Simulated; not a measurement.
## TaC (Fm-3m): cost and accuracy of phonon frequencies

Aim: how much do the phonons of TaC (Fm-3m) hang on the functional and the potentials, and what does each cost?

Main program and level: unnamed code; DFT PBEsol, scalar-relativistic, plane waves, PAW, in the first sound run; inputs show where later runs differ.

The database entry behind the starting cell differs from later determinations by our own check (0.1 to 0.3 % short, probably kX units), so it need not match the best structure at ambient conditions.

## (1) The structure

It takes space group Fm-3m (No. 225, cubic). The conventional cell has a = 4.446 Å, b = 4.446 Å, c = 4.446 Å, α = 90.00°, β = 90.00°, γ = 90.00°. Ta has 6 C at 2.22 Å nearest. Nearest to C lie 6 Ta at 2.22 Å. Farther neighbours are not listed.

## (2) Bringing the structure to rest

Harmonic phonons are second derivatives at a point where the forces vanish, and they are wanted at zero stress, so atoms and cell are relaxed first.

input.yaml

```yaml
crystal:
  lattice:
    - [0.0, 2.223, 2.223]
    - [2.223, 0.0, 2.223]
    - [2.223, 2.223, 0.0]
  atoms:
    - { symbol: Ta, position: [0.0, 0.0, 0.0] }
    - { symbol: C, position: [0.5, 0.5, 0.5] }
kpoints:
  mp_grid: { grid: [16, 16, 16] }
hamiltonian:
  xc: pbesol
scf:
  occupations: { method: gaussian, width: 0.1 }
output:
  forces: true
  stress: true
  eigenvalues: true
  write_density: true
  write_potential: true
  elf: true
  volumetric_format: npy
relax:
  adjacent_minimum: "off"
  f_tol: 0.005
  max_steps: 80
  cell: { stress_tol: 0.05 }
```

Started as:

```console
$ dft run input.yaml --threads 4 --pin off --max-ram 16384MiB --backend cpu --events-out ev --progress --plain --runs-dir out
```

Numbers of over 12 decimals in the logs are rounded to 6 here.

What it wrote:

```text
Engine: dft, aarch64-unknown-linux-gnu
Pseudopotentials: kind: paw
Pseudopotential: Ta, paw, valence charge 13, recommended cutoff 420 eV (normal), Ta.paw
Pseudopotential: C, paw, valence charge 4, recommended cutoff 420 eV (normal), C.paw
Functional definition: PBEsol
  exchange = pbesol_x
  correlation = pbesol_c
Crystal: 2 atoms, lattice volume = 21.971 Å³
Basis set: ecut = 420 eV, 411 PW (Γ), exchange–correlation on 48×48×48 points (8 copies of the dense FFT grid, shifted against one another)
Bands: 13, of which v1, the nominal top of the filled ones, is band 9 counted from 1 (8 counted from 0)
Symmetry: 48 space group operations
Space group: Fm-3m (ITA 225), of the structure as read, at distance tolerance 2.8e-5 Å
k-points: 145 of 4096
Non-local potential: Ta, projectors of the file, l = 0: 3, l = 1: 2, l = 2: 2, l = 3: 1
Non-local potential: C, projectors of the file, l = 0: 2, l = 1: 2, l = 2: 1
PAW form: soft (Blöchl's): semilocal exchange-correlation on the pseudo side does not see the compensation charge
PAW frozen core: Ta, regenerated for the run's functional, and the local potential with it (the file was generated under x = pbe(κ = 0.804, μ = 0.219515), c = pbe(β = 0.066725))
PAW frozen core: C, regenerated for the run's functional, and the local potential with it (the file was generated under x = pbe(κ = 0.804, μ = 0.219515), c = pbe(β = 0.066725))
PAW one-centre angular grid: Ta, 590 points (default); XC on 64 Gauss nodes
PAW one-centre angular grid: C, 110 points (default); XC on 64 Gauss nodes
Initial density: superposition of atomic densities (neutral atoms: chi_scale 0, normalization atom), corrected by the library's trained network
Initial wavefunctions: pseudopotential atomic-orbital guess
Functional: x = pbesol(κ = 0.804, μ = 0.123457), c = pbesol(β = 0.046)
SCF iter   1: F=—  HF=-10054.553148 eV  |F-HF|=—  |Δ(HF+E_count)|=         —  Δρ=8.57e-3  dr2=1.92e-2  ethr=1.77e-3  ⟨swp⟩=5.4  Hψ=9846  notcnv=0
preconditioner: auto → none  [metal: Δε(μ)=0.038 eV  Ē_g=10.334 eV  σ=0.100 eV  W_gap=0.21  n_scr=8 (ndim 8)  ℏωp=23.8 eV  f_vac=0.000  D(μ)=0.34/eV (n_scr^D=0)  sad-step TF]
SCF iter   2: F=—  HF=-10054.550523 eV  |F-HF|=—  |Δ(HF+E_count)|=   2.63e-3  Δρ=5.56e-3  dr2=8.55e-3  ethr=1.13e-4  ⟨swp⟩=1.0  Hψ=3045  notcnv=0
SCF iter   3: F=—  HF=-10054.548505 eV  |F-HF|=—  |Δ(HF+E_count)|=   2.02e-3  Δρ=6.05e-4  dr2=4.37e-5  ethr=5.03e-5  ⟨swp⟩=2.1  Hψ=2345  notcnv=0
SCF iter   4: F=—  HF=-10054.548485 eV  |F-HF|=—  |Δ(HF+E_count)|=   1.94e-5  Δρ=1.31e-4  dr2=1.92e-6  ethr=2.57e-7  ⟨swp⟩=2.6  Hψ=3080  notcnv=0
iter 5 did not close the SCF: its close was put off for the readings that it lacked (scf_convergence_deferred on its scf_iter line)
SCF iter   5: F=-10054.548485 eV  HF=-10054.548485 eV  |F-HF|=3.18e-8  |Δ(HF+E_count)|=   5.54e-7  Δρ=1.64e-5  dr2=4.34e-8  ethr=1.13e-8  ⟨swp⟩=2.2  Hψ=2531  notcnv=0
SCF iter   6: F=-10054.548485 eV  HF=-10054.548485 eV  |F-HF|=2.27e-10  |Δ(HF+E_count)|=   1.24e-8  Δρ=2.38e-6  dr2=4.33e-10  ethr=2.56e-10  ⟨swp⟩=6.9  Hψ=10534  notcnv=0
SCF 1 converged in 6 iterations: F = -10054.548485 eV  dr2 = 4.33e-10
  greatest PAW one-centre occupation: 1.000 electrons in one spin orbital (limit 2), on the Ta atom at site 0 (counted from 0), in its partial waves of l = 0
relax step   1: F+E_penalty+E_count = -10054.54848470 eV  Δ(F+E_penalty+E_count) = +0.000e0 eV  max|allowed force component| = 5.160e-30 eV/Å  Δτ_max = 0.0000 Å  P = -1.466 GPa  Ω = 21.971 Å³  (6 SCF iters, dr2 threshold 1.00e-7 eV, accepted)
Crystal: 2 atoms, lattice volume = 21.823 Å³
Initial density: handed on by an earlier stage of this run
Initial wavefunctions: those handed on with the density
iter 1 solved again at ethr=2.71e-6 eV; its pass at ethr=3.10e-3 eV (dr2=4.61e-4 eV) is discarded
SCF iter   1: F=—  HF=-10054.549165 eV  |F-HF|=—  |Δ(HF+E_count)|=         —  Δρ=1.33e-3  dr2=4.56e-4  ethr=2.71e-6  ⟨swp⟩=2.2  Hψ=11570  notcnv=0
preconditioner: auto → none  [metal: Δε(μ)=0.052 eV  Ē_g=10.435 eV  σ=0.100 eV  W_gap=0.28  n_scr=8 (ndim 8)  ℏωp=23.8 eV  f_vac=0.000  D(μ)=0.32/eV (n_scr^D=0)]
SCF iter   2: F=—  HF=-10054.549063 eV  |F-HF|=—  |Δ(HF+E_count)|=   1.02e-4  Δρ=4.15e-4  dr2=4.78e-5  ethr=2.68e-6  ⟨swp⟩=2.1  Hψ=2224  notcnv=0
SCF iter   3: F=—  HF=-10054.549049 eV  |F-HF|=—  |Δ(HF+E_count)|=   1.34e-5  Δρ=6.91e-5  dr2=9.86e-7  ethr=2.81e-7  ⟨swp⟩=2.0  Hψ=2202  notcnv=0
iter 4 did not close the SCF: its close was put off for the readings that it lacked (scf_convergence_deferred on its scf_iter line)
SCF iter   4: F=-10054.549049 eV  HF=-10054.549049 eV  |F-HF|=9.43e-9  |Δ(HF+E_count)|=   1.30e-7  Δρ=1.17e-5  dr2=2.18e-8  ethr=5.80e-9  ⟨swp⟩=2.1  Hψ=2463  notcnv=0
iter 5 did not close the SCF: its close was put off for the readings that it lacked (scf_convergence_deferred on its scf_iter line)
SCF iter   5: F=-10054.549049 eV  HF=-10054.549049 eV  |F-HF|=4.26e-10  |Δ(HF+E_count)|=   5.41e-9  Δρ=1.77e-6  dr2=6.50e-10  ethr=1.28e-10  ⟨swp⟩=2.2  Hψ=2832  notcnv=0
SCF iter   6: F=-10054.549049 eV  HF=-10054.549049 eV  |F-HF|=2.00e-11  |Δ(HF+E_count)|=  6.37e-11  Δρ=3.82e-7  dr2=2.75e-11  ethr=3.82e-12  ⟨swp⟩=4.5  Hψ=8723  notcnv=0
SCF 2 converged in 6 iterations: F = -10054.549049 eV  dr2 = 2.75e-11
relax step   2: F+E_penalty+E_count = -10054.54904927 eV  Δ(F+E_penalty+E_count) = -5.646e-4 eV  max|allowed force component| = 3.353e-30 eV/Å  Δτ_max = 0.0000 Å  P = +0.866 GPa  Ω = 21.823 Å³  energy of the carried Pulay correction = +2.820e-4 eV  (6 SCF iters, dr2 threshold 2.00e-7 eV, accepted)
Crystal: 2 atoms, lattice volume = 21.878 Å³
iter 1 solved again at ethr=3.77e-7 eV; its pass at ethr=3.10e-3 eV (dr2=6.41e-5 eV) is discarded
SCF iter   1: F=—  HF=-10054.549107 eV  |F-HF|=—  |Δ(HF+E_count)|=         —  Δρ=4.95e-4  dr2=6.34e-5  ethr=3.77e-7  ⟨swp⟩=2.4  Hψ=11603  notcnv=0
preconditioner: auto → none  [metal: Δε(μ)=0.052 eV  Ē_g=10.405 eV  σ=0.100 eV  W_gap=0.29  n_scr=8 (ndim 8)  ℏωp=23.8 eV  f_vac=0.000  D(μ)=0.32/eV (n_scr^D=0)]
SCF iter   2: F=—  HF=-10054.549093 eV  |F-HF|=—  |Δ(HF+E_count)|=   1.39e-5  Δρ=1.55e-4  dr2=6.67e-6  ethr=3.73e-7  ⟨swp⟩=2.1  Hψ=2235  notcnv=0
iter 3 did not close the SCF: its close was put off for the readings that it lacked (scf_convergence_deferred on its scf_iter line)
SCF iter   3: F=-10054.549091 eV  HF=-10054.549091 eV  |F-HF|=7.07e-8  |Δ(HF+E_count)|=   1.70e-6  Δρ=2.54e-5  dr2=1.33e-7  ethr=3.93e-8  ⟨swp⟩=2.0  Hψ=2205  notcnv=0
iter 4 did not close the SCF: its close was put off for the readings that it lacked (scf_convergence_deferred on its scf_iter line)
SCF iter   4: F=-10054.549091 eV  HF=-10054.549091 eV  |F-HF|=1.22e-9  |Δ(HF+E_count)|=   1.66e-8  Δρ=4.28e-6  dr2=2.90e-9  ethr=7.82e-10  ⟨swp⟩=2.1  Hψ=2435  notcnv=0
iter 5 did not close the SCF: its close was put off for the readings that it lacked (scf_convergence_deferred on its scf_iter line)
SCF iter   5: F=-10054.549091 eV  HF=-10054.549091 eV  |F-HF|=4.91e-11  |Δ(HF+E_count)|=  7.09e-10  Δρ=5.96e-7  dr2=7.31e-11  ethr=1.70e-11  ⟨swp⟩=2.1  Hψ=2823  notcnv=0
SCF iter   6: F=-10054.549091 eV  HF=-10054.549091 eV  |F-HF|=5.46e-12  |Δ(HF+E_count)|=  1.82e-12  Δρ=1.35e-7  dr2=3.43e-12  ethr=1.00e-12  ⟨swp⟩=4.5  Hψ=8099  notcnv=0
SCF 3 converged in 6 iterations: F = -10054.549091 eV  dr2 = 3.43e-12
relax step   3: F+E_penalty+E_count = -10054.54909119 eV  Δ(F+E_penalty+E_count) = -4.192e-5 eV  max|allowed force component| = 2.005e-30 eV/Å  Δτ_max = 0.0000 Å  P = -0.006 GPa  Ω = 21.878 Å³  energy of the carried Pulay correction = +1.775e-4 eV  (6 SCF iters, dr2 threshold 2.00e-7 eV, accepted)
Initial wavefunctions: pseudopotential atomic-orbital guess (no wavefunctions were taken with the density)
iter 1 solved again at ethr=6.28e-8 eV; its pass at ethr=3.10e-3 eV (dr2=1.07e-5 eV) is discarded
SCF iter   1: F=—  HF=-10054.548921 eV  |F-HF|=—  |Δ(HF+E_count)|=         —  Δρ=1.73e-5  dr2=1.30e-8  ethr=6.28e-8  ⟨swp⟩=3.2  Hψ=14988  notcnv=0
preconditioner: auto → none  [metal: Δε(μ)=0.052 eV  Ē_g=10.407 eV  σ=0.100 eV  W_gap=0.29  n_scr=8 (ndim 8)  ℏωp=23.8 eV  f_vac=0.000  D(μ)=0.32/eV (n_scr^D=0)]
SCF iter   2: F=—  HF=-10054.548922 eV  |F-HF|=—  |Δ(HF+E_count)|=   8.51e-7  Δρ=8.36e-6  dr2=1.95e-9  ethr=7.63e-11  ⟨swp⟩=2.3  Hψ=2856  notcnv=0
SCF iter   3: F=—  HF=-10054.548922 eV  |F-HF|=—  |Δ(HF+E_count)|=   2.21e-9  Δρ=1.35e-6  dr2=5.02e-11  ethr=1.15e-11  ⟨swp⟩=2.0  Hψ=2590  notcnv=0
iter 4 did not close the SCF: its close was put off for the readings that it lacked (scf_convergence_deferred on its scf_iter line)
SCF iter   4: F=-10054.548922 eV  HF=-10054.548922 eV  |F-HF|=1.82e-12  |Δ(HF+E_count)|=  7.28e-11  Δρ=1.06e-7  dr2=8.17e-13  ethr=1.00e-12  ⟨swp⟩=1.0  Hψ=1885  notcnv=0
iter 5 did not close the SCF: its close was put off for the readings that it lacked (scf_convergence_deferred on its scf_iter line)
SCF iter   5: F=-10054.548922 eV  HF=-10054.548922 eV  |F-HF|=1.82e-12  |Δ(HF+E_count)|=  3.64e-12  Δρ=1.43e-8  dr2=3.92e-14  ethr=1.00e-12  ⟨swp⟩=1.0  Hψ=1885  notcnv=0
iter 6 did not close the SCF: its close was put off for the readings that it lacked (scf_convergence_deferred on its scf_iter line)
SCF iter   6: F=-10054.548922 eV  HF=-10054.548922 eV  |F-HF|=3.64e-12  |Δ(HF+E_count)|=    0.00e0  Δρ=1.79e-9  dr2=7.80e-16  ethr=1.00e-12  ⟨swp⟩=1.0  Hψ=1885  notcnv=0
iter 7 did not close the SCF: its close was put off for the readings that it lacked (scf_convergence_deferred on its scf_iter line)
SCF iter   7: F=-10054.548922 eV  HF=-10054.548922 eV  |F-HF|=3.64e-12  |Δ(HF+E_count)|=  3.64e-12  Δρ=4.95e-10  dr2=5.43e-17  ethr=1.00e-12  ⟨swp⟩=1.0  Hψ=1885  notcnv=0
SCF iter   8: F=-10054.548922 eV  HF=-10054.548922 eV  |F-HF|=5.46e-12  |Δ(HF+E_count)|=  3.64e-12  Δρ=7.06e-11  dr2=1.02e-18  ethr=1.00e-12  ⟨swp⟩=2.0  Hψ=4752  notcnv=0
SCF 4 converged in 8 iterations: F = -10054.548922 eV  dr2 = 1.02e-18
relax step   4: F+E_penalty+E_count = -10054.54892225 eV  Δ(F+E_penalty+E_count) = +1.689e-4 eV  max|allowed force component| = 1.249e-30 eV/Å  Δτ_max = 0.0000 Å  P = -0.016 GPa  Ω = 21.878 Å³  stress off target by 1.64e-2 GPa  SCF on the basis re-selected at this cell (its energy is not comparable with the rows above)  (8 SCF iters)
basis re-selected at this cell: Δ(F+E_penalty+E_count) = +1.689e-4 eV, ΔP = -0.011 GPa vs the last step (what re-selecting the basis moved, of the pressure what is left beyond the Pulay correction that the steps carried, after the strain that the cell walked since its last selection, with what the two solves' SCF thresholds leave and, on support functions, any second-order correction that the steps lacked; it is no m [...]
SCF converged after 8 iterations
Free energy (F): -10054.548922 eV
Harris-Foulkes:  -10054.548922 eV  (|F-HF|=5.46e-12)
Internal energy: -10054.547322 eV  (E = F + TS)
E sigma→0 (E₀):  -10054.548122 eV
Entropy (-TS):   -0.001600 eV (-0.800 meV/atom)
Fermi energy:    20.057353 eV
--- Per-component energies (eV) ---
  E_band       = -62.636924
  E_kinetic    = 457.417914
  E_local      = -548.414447  (includes V_loc(G=0)·N_el)
  E_nonlocal   = 43.857445
  E_hartree    = 186.210780
  E_xc         = -266.512235
  E_vxc        = -265.521292  (∫ρ·V_xc dr)
  E_paw        = -8368.038199  (= ΣΔE_a)
  E_vpaw       = -122.398236  (= ΣTr[D̂ρ^β])
  E_aug_tail   = 0.000131  (compensation charges beyond the density's cutoff)
  E_ewald      = -1559.303459
  E_core_change = 0.234747  (= ΣΔE_core)
  E_smearing   = -0.001600  (= −TS)
  E_closure    = 0.000000  (closes the sum)
  Σ components = -10054.548922   (vs F -10054.548922, Δ=0.00e0)
--- Forces (eV/Å), atoms counted from 1 ---
  atom   1  Ta    -0.00000000     0.00000000    -0.00000000
  atom   2  C      0.00000000    -0.00000000     0.00000000
  max |Σ_I F_I| component: 2.24e-30 eV/Å
--- Stress (GPa, compression-positive) ---
       -0.016423      -0.000000      -0.000000
       -0.000000      -0.016423      -0.000000
       -0.000000       0.000000      -0.016423
  P = ⅓ Tr σ = -0.0164 GPa (-0.164 kbar)
--- Band table (eV; the first three rows and the last of 145) ---
  k-point 0: bands = [... 5 lower, 18.7141, 18.7141, 18.7141, 19.6320, 19.6320, 19.6320, 20.7473, 20.7473]
  k-point 1: bands = [... 5 lower, 18.1234, 18.4744, 18.4744, 19.2369, 19.2369, 19.9857, 21.6037, 21.6037]
  k-point 2: bands = [... 5 lower, 17.0925, 17.6076, 17.6076, 19.3961, 19.3961, 20.4017, 22.9669, 22.9669]
  k-point 144: bands = [... 5 lower, 14.7569, 15.0623, 15.0623, 21.7258, 21.7258, 24.2742, 25.1300, 26.6246]
--- Relaxed structure (3 steps of the walk, 3 accepted, 1 SCFs on fresh bases) ---
  F+E_penalty+E_count = -10054.54892225 eV   max|allowed force component| = 1.249e-30 eV/Å   (the final SCF, on the basis selected at the relaxed cell)
  cell:  # Å, volume = 21.8778 Å³
    - [0, 2.219856, 2.219856]
    - [2.219856, 0, 2.219856]
    - [2.219856, 2.219856, 0]
  atoms:
    - { symbol: Ta, position: [0, 0, 0] }
    - { symbol: C, position: [0.5, 0.5, 0.5] }
```

Elapsed: 3.6 s, on 4 threads of Arm Neoverse V1, shared host; peak memory 0.35 GiB.

Step by step:

```tsv
step	energy less that of the first step (eV)	largest force component (eV/Å)	pressure (GPa)	volume (Å³)
1	0.0000	0.0000	-1.47	21.97
2	-0.0006	0.0000	0.87	21.82
3	-0.0006	0.0000	-0.01	21.88
4*	-0.0004	0.0000	-0.02	21.88
```

Relaxation steps marked * repeat the geometry before them on a plane-wave basis chosen anew for their cell, so energy and pressure can jump there.

Forces are held to the 48 operations that the run works with; a distortion that breaks them can't arise in this run.

```tsv
conventional cell, symmetrised	before	after	change
a (Å)	4.446	4.440	-0.1 %
b (Å)	4.446	4.440	-0.1 %
c (Å)	4.446	4.440	-0.1 %
volume (Å³/atom)	10.99	10.94	-0.4 %
```

Final coordinates:

```xyz
2
Lattice="0.0000 2.2199 2.2199 2.2199 0.0000 2.2199 2.2199 2.2199 0.0000" Properties=species:S:1:pos:R:3 pbc="T T T"
Ta    0.0000    0.0000    0.0000
C     2.2199    2.2199    2.2199
```

Numbers from this step:

- pressure: -0.01642 GPa
- volume per atom: 10.94 Å³
- gap on the k-mesh: 0 eV

Valence density in the ac plane of the conventional cell at fractional y = 0.000, with atoms of Ta and C within 0.2 Å of it. It is the smooth field of the valence electrons, not physical close to the nuclei.

Ten even steps from '0' (0.3 e/Å³) to '9' (4.4 e/Å³), each cell a mean:
```
99400233210279
85100122100037
21000001000002
00000001000000
11000145300001
32101599830012
33102898951123
32102799940023
21000378510012
10000022100000
10000000000000
53000011100014
98300123210159
89511233310289
```
Columns run along a (4.4 Å), rows up along c (4.4 Å), edges of the conventional cell, whose origin can differ from the input's. Atoms in or near the plane, at fractional coordinates: Ta at (0.00, 0.00), Ta at (0.50, 0.50), C at (0.50, 0.00), C at (0.00, 0.50).

ELF in the ac plane of the conventional cell at fractional y = 0.000, with atoms of Ta and C within 0.2 Å of it. It is the smooth field of the valence electrons, not physical close to the nuclei.

Values, 14 rows by 14 columns, each cell a mean:
```
0.33 0.64 0.57 0.26 0.59 0.72 0.40 0.28 0.62 0.73 0.38 0.36 0.67 0.45
0.68 0.66 0.37 0.23 0.55 0.75 0.72 0.70 0.76 0.69 0.36 0.25 0.54 0.67
0.39 0.30 0.18 0.24 0.43 0.55 0.59 0.59 0.57 0.49 0.32 0.19 0.25 0.36
0.37 0.37 0.35 0.30 0.24 0.23 0.26 0.27 0.25 0.22 0.26 0.32 0.36 0.38
0.72 0.72 0.62 0.35 0.18 0.37 0.57 0.59 0.49 0.26 0.22 0.49 0.69 0.73
0.52 0.69 0.72 0.37 0.30 0.66 0.64 0.56 0.67 0.49 0.25 0.57 0.76 0.62
0.12 0.52 0.72 0.37 0.39 0.68 0.33 0.15 0.56 0.59 0.27 0.59 0.70 0.28
0.28 0.62 0.73 0.38 0.36 0.67 0.45 0.33 0.64 0.57 0.26 0.59 0.72 0.40
0.70 0.76 0.69 0.36 0.25 0.54 0.67 0.68 0.66 0.37 0.23 0.55 0.75 0.72
0.59 0.57 0.49 0.32 0.19 0.25 0.36 0.39 0.30 0.18 0.24 0.43 0.55 0.59
0.27 0.25 0.22 0.26 0.32 0.36 0.38 0.37 0.37 0.35 0.30 0.24 0.23 0.26
0.59 0.49 0.26 0.22 0.49 0.69 0.73 0.72 0.72 0.62 0.35 0.18 0.37 0.57
0.56 0.67 0.49 0.25 0.57 0.76 0.62 0.52 0.69 0.72 0.37 0.30 0.66 0.64
0.15 0.56 0.59 0.27 0.59 0.70 0.28 0.12 0.52 0.72 0.37 0.39 0.68 0.33
```
Columns run along a (4.4 Å), rows up along c (4.4 Å), edges of the conventional cell, whose origin can differ from the input's. Atoms in or near the plane, at fractional coordinates: Ta at (0.00, 0.00), Ta at (0.50, 0.50), C at (0.50, 0.00), C at (0.00, 0.50).

Electrostatic potential energy in the ac plane of the conventional cell at fractional y = 0.000, with atoms of Ta and C within 0.2 Å of it. With pseudopotentials it is smooth inside the atoms' cores, unlike the true potential.

Values in eV, 14 rows by 14 columns, each cell a mean:
```
-61 -43 -14   7  14  -4 -41 -52 -23   9  13  -2 -28 -55
-32 -20  -3  12  17  12  -4  -9   5  16  16   6 -11 -28
 -4   1  10  17  19  17  14  13  15  18  18  14   6  -2
 12  14  17  18  17  12   7   5   9  15  18  18  16  13
  7  13  18  17  10  -3 -14 -17  -9   4  15  18  16   9
-32  -9  13  14   1 -20 -43 -49 -32  -9   9  15   5 -23
-63 -32   7  12  -4 -32 -61 -65 -49 -17   5  13  -9 -52
-52 -23   9  13  -2 -28 -55 -61 -43 -14   7  14  -4 -41
 -9   5  16  16   6 -11 -28 -32 -20  -3  12  17  12  -4
 13  15  18  18  14   6  -2  -4   1  10  17  19  17  14
  5   9  15  18  18  16  13  12  14  17  18  17  12   7
-17  -9   4  15  18  16   9   7  13  18  17  10  -3 -14
-49 -32  -9   9  15   5 -23 -32  -9  13  14   1 -20 -43
-65 -49 -17   5  13  -9 -52 -63 -32   7  12  -4 -32 -61
```
Columns run along a (4.4 Å; values clipped at the 3rd and 97th percentile), rows up along c (4.4 Å), edges of the conventional cell, whose origin can differ from the input's. Atoms in or near the plane, at fractional coordinates: Ta at (0.00, 0.00), Ta at (0.50, 0.50), C at (0.50, 0.00), C at (0.00, 0.50).

In this step the volume went from 10.99 to 10.94 Å³/atom.

## (3) Tight relaxation

Phonons need a cell at rest on their own settings, so the relaxation is repeated with tight tolerances on forces and stress, using the mesh and the filling of the phonon run that follows.

input.yaml

```yaml
crystal:
  lattice:
    - [0.0, 2.2198558545, 2.2198558545]
    - [2.2198558545, 0.0, 2.2198558545]
    - [2.2198558545, 2.2198558545, 0.0]
  atoms:
    - { symbol: Ta, position: [0.0, 0.0, 0.0] }
    - { symbol: C, position: [0.5, 0.5, 0.5] }
kpoints:
  mp_grid: { grid: [16, 16, 16] }
hamiltonian:
  xc: pbesol
scf:
  occupations: { method: methfessel_paxton, width: 0.2 }
output:
  forces: true
  stress: true
  eigenvalues: true
relax:
  adjacent_minimum: "off"
  f_tol: 0.001
  max_steps: 60
  cell: { stress_tol: 0.01 }
```

What it wrote:

```text
[...]
Crystal: 2 atoms, lattice volume = 21.878 Å³
Basis set: ecut = 420 eV, 411 PW (Γ), exchange–correlation on 48×48×48 points (8 copies of the dense FFT grid, shifted against one another)
Bands: 13, of which v1, the nominal top of the filled ones, is band 9 counted from 1 (8 counted from 0)
Symmetry: 48 space group operations
[...]
k-points: 145 of 4096
[...]
k-point 144: bands = [... 5 lower, 14.7589, 15.0645, 15.0645, 21.7284, 21.7284, 24.2770, 25.1331, 26.6281]
--- Relaxed structure (3 steps of the walk, 3 accepted, 1 SCFs on fresh bases) ---
[...]
cell:  # Å, volume = 21.8754 Å³
    - [0, 2.219775, 2.219775]
    - [2.219775, 0, 2.219775]
    - [2.219775, 2.219775, 0]
  atoms:
    - { symbol: Ta, position: [0, 0, 0] }
    - { symbol: C, position: [0.5, 0.5, 0.5] }
[key lines of the parts left out:]
SCF converged after 4 iterations
Free energy (F): -10054.547270 eV
Fermi energy:    20.061761 eV
P = ⅓ Tr σ = 0.0003 GPa (0.003 kbar)
```

Run time: 3.1 s. Hardware: 4 threads; peak memory 0.35 GiB; 11 s of CPU time.

Little changed from the start: no atom moved by 0.005 Å and no cell edge by 0.1 %.

Numbers from this step:

```
pressure : 3.31e-4 GPa
```

The forces vanish by symmetry and the pressure is 0.000 GPa, within the tolerances set. The cell now holds 10.94 Å³/atom.

(Part 1 of 3 ends here.)

[Logs are printed without paths, hosts, clocks, repeated set-up lines and the standing remarks that a program may print on its own settings, such as how far it seeks lower states.]

[Hosts, paths, dates, database ids (printed as entryN), source tags and the programs' standing remarks are cut or masked in the printed files.]
